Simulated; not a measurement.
# Ba (Im-3m, 1 atom in the cell): phonon inputs changed

Aim: a phonon run on Ba (Im-3m, 1 atom in the cell) at the usual settings, then tests of other inputs against it.

Program: an electronic-structure code. Level of theory: DFT PBE, scalar-relativistic, plane waves, norm-conserving pseudopotentials. Results are calculated unless marked as measured.

This is a report of a sequence of runs, with most program output left out.

The database entry behind the starting cell differs from later determinations by our own check (0.1 to 0.3 % short, probably kX units), so it need not match the best structure at ambient conditions.

## 1. Starting point

The structure is cubic, space group Im-3m (No. 229). The conventional cell has a = 5.019 Å, b = 5.019 Å, c = 5.019 Å, α = 90.00°, β = 90.00°, γ = 90.00°. Nearest to Ba lie 8 Ba at 4.35 Å.

## 2. The dispersion

The cell comes from relaxations at this level that are not shown. Stability and thermal properties need the whole zone. Linear response on a 4×4×4 q mesh gives force constants as far as a supercell of that size would.

input.yaml reads:

```yaml
crystal:
  lattice:
    - [-2.5092860207, 2.5092860207, 2.5092860207]
    - [2.5092860207, -2.5092860207, 2.5092860207]
    - [2.5092860207, 2.5092860207, -2.5092860207]
  atoms:
    - { symbol: Ba, position: [0.0, 0.0, 0.0] }
kpoints:
  mp_grid: { grid: [12, 12, 12] }
hamiltonian:
  xc: pbe
  pseudopotentials: { kind: nc }
scf:
  occupations: { method: methfessel_paxton, width: 0.2 }
output:
  eigenvalues: true
phonons:
  method: dfpt
  qmesh: [4, 4, 4]
  temperatures: { t_max: 1000, t_step: 50 }
  qpath:
    path:
      - [[0.0, 0.0, 0.0], [0.5, -0.5, 0.5], [0.0, 0.0, 0.5], [0.0, 0.0, 0.0], [0.25, 0.25, 0.25], [0.5, -0.5, 0.5]]
      - [[0.25, 0.25, 0.25], [0.0, 0.0, 0.5]]
    npoints: 10
```

On the command line:

```sh
$ dft run input.yaml --threads 4 --pin off --max-ram 10240MiB --backend cpu --events-out ev --progress --plain --runs-dir out
```

Elapsed: 2.4 min, on 4 threads of Arm Neoverse V1, shared host; peak memory 4.3 GiB; 9.5 min of CPU time.

Numbers from this step:

| Property | Result |
| --- | --- |
| volume per atom | 63.20 Å³ |
| gap on the k-mesh | 0 eV |
| sum-rule residual before enforcement | 2.11e-5 eV/Å² |
| lowest frequency on the path | 0 cm⁻¹ |
| highest frequency on the path or at a solved wavevector | 74.91 cm⁻¹ |
| mean frequency | 50.5 cm⁻¹ |
| Debye temperature (second moment) | 98 K |
| logarithmic mean frequency | 47.3 cm⁻¹ |
| lowest mode on the q mesh (acoustic modes at Γ apart) | 18.06 cm⁻¹ |
| zero-point energy per atom | 9.38 meV |
| heat capacity at 300 K | 24.81 J/(mol atoms K) |
| vibrational entropy at 300 K | 62.03 J/(mol atoms K) |

Frequencies (cm⁻¹) solved at each irreducible wavevector; negative means imaginary. Frequencies by wavevector, by row:

```tsv
q in reciprocal lattice units	star	mode 1	mode 2	mode 3
0 0 0	1	0	0	0
0 0 0.25	12	18.1	36.4	51.4
0 0 -0.5	6	24.4	52.3	74.9
0 0.25 0.25	24	35.4	53.9	68.8
0.25 0.25 0.25	2	55.9	55.9	55.9
0.25 0.25 -0.25	6	46.4	51.2	51.2
0.25 -0.5 -0.5	12	47.6	63.1	74.5
-0.5 -0.5 -0.5	1	74.4	74.4	74.4
```

Symmetry leaves 8 wavevectors to solve. The lowest mode among them, the acoustic zeros apart, lies at q = (0, 0, 0.25) and is real, 18.1 cm⁻¹.

## 3. Test: a supercell key

The change under test: a supercell key. Against the base run the input also has no q mesh and a cap on SCF iterations.

input.yaml, the sections that differ from step 2:

```yaml
scf:
  occupations: { method: methfessel_paxton, width: 0.2 }
  max_iter: 70
phonons:
  method: dfpt
  supercell: [2, 2, 2]
# crystal, kpoints, hamiltonian, output: as in step 2
```

Wall time 0.02 s (4 threads); peak memory 0.031 GiB.

The input was rejected at the start.

The program's message: “Error: invalid value for `phonons.supercell`: set with method: dfpt — a finite-displacement knob: the key is read under method: fd alone, which displaces atoms in that supercell; dfpt displaces nothin …”

The fault put into the input: a supercell asked of linear response.

## 4. Test: cold smearing 0.2 eV

The change under test: cold smearing 0.2 eV. Smearing changes how the states near the Fermi level or the gap screen a displacement. Against the base run the input also has a 2×2×2 q mesh.

input.yaml, the sections that differ from step 3:

```yaml
scf:
  occupations: { method: cold, width: 0.2 }
phonons:
  method: dfpt
  qmesh: [2, 2, 2]
  temperatures: { t_max: 1000, t_step: 50 }
  qpath:
    path:
      - [[0.0, 0.0, 0.0], [0.5, -0.5, 0.5], [0.0, 0.0, 0.5], [0.0, 0.0, 0.0], [0.25, 0.25, 0.25], [0.5, -0.5, 0.5]]
      - [[0.25, 0.25, 0.25], [0.0, 0.0, 0.5]]
    npoints: 10
# crystal, kpoints, hamiltonian, output: as in step 3
```

Run time: 28 s. Hardware: 4 threads; peak memory 1.5 GiB.

This step gave:

```yaml
sum_rule_residual_before_enforcement: 2.46e-5 eV/Å²
highest_frequency_on_the_path_or_at_a_solved_wavevector: 74.94 cm⁻¹
mean_frequency: 51.6 cm⁻¹
debye_temperature_second_moment: 100 K
logarithmic_mean_frequency: 48.4 cm⁻¹
lowest_mode_on_the_q_mesh_acoustic_modes_at_gamma_apart: 23.72 cm⁻¹
zero_point_energy_per_atom: 9.58 meV
heat_capacity_at_300_k: 24.8 J/(mol atoms K)
vibrational_entropy_at_300_k: 61.45 J/(mol atoms K)
```

Frequencies (cm⁻¹) solved at each irreducible wavevector; negative means imaginary. Frequencies by wavevector, by row:

```tsv
q in reciprocal lattice units	star	mode 1	mode 2	mode 3
0 0 0	1	0	0	0
0 0 -0.5	6	23.7	52.4	74.9
-0.5 -0.5 -0.5	1	74.5	74.5	74.5
```

With cold smearing 0.2 eV the modes at the wavevectors that both meshes hold move by up to 0.7 cm⁻¹.

## 5. Test: a typed displacement of 0.002 Å

The change under test: a typed displacement of 0.002 Å. A short step drowns in force noise and a long one picks up anharmonic terms. Against the base run the input also has finite displacements, to which this key belongs, in place of linear response, in a 2×2×2 supercell.

Edit input.yaml of step 4 so:

```diff
@@ -13,3 +13,3 @@
 scf:
-  occupations: { method: cold, width: 0.2 }
+  occupations: { method: methfessel_paxton, width: 0.2 }
 output:
@@ -17,4 +17,4 @@
 phonons:
-  method: dfpt
-  qmesh: [2, 2, 2]
+  method: fd
+  supercell: [2, 2, 2]
   temperatures: { t_max: 1000, t_step: 50 }
@@ -25 +25,2 @@
     npoints: 10
+  amplitude: 0.002
```

Run time: 61 s. Hardware: 4 threads; peak memory 2.9 GiB.

This step gave:

| Item | Value |
| --- | --- |
| atoms in the supercell | 8 |
| sum-rule residual before enforcement | 6.87e-7 eV/Å² |
| highest frequency on the path or at a solved wavevector | 74.9 cm⁻¹ |
| Debye temperature (second moment) | 101 K |
| logarithmic mean frequency | 48.5 cm⁻¹ |
| zero-point energy per atom | 9.6 meV |
| vibrational entropy at 300 K | 61.39 J/(mol atoms K) |

With no gap, or one that is small against the smearing, the frequencies hang on the k mesh and the smearing, most of all near Kohn anomalies.

## 6. Outcome

```yaml
highest_frequency_base_4x4x4: 74.9 cm⁻¹
highest_frequency_cold_smearing_0p2_ev_2x2x2: 74.9 cm⁻¹
highest_frequency_a_typed_displacement_of_0p002_a_2x2x2: 74.9 cm⁻¹
```

With a supercell key the run was refused at the start: a supercell asked of linear response. With cold smearing 0.2 eV the modes at the wavevectors that both meshes hold move by up to 0.7 cm⁻¹. With no gap, or one that is small against the smearing, the frequencies hang on the k mesh and the smearing, most of all near Kohn anomalies. Spin-orbit coupling is left out, which can matter for the heavy elements here. These are harmonic frequencies at zero temperature: anharmonic shifts, linewidths and thermal expansion are left out.

[Logs are printed without paths, hosts, clocks, repeated set-up lines and the standing remarks that a program may print on its own settings, such as how far it seeks lower states.]

[Hosts, paths, dates, database ids (printed as entryN), source tags and the programs' standing remarks are cut or masked in the printed files.]
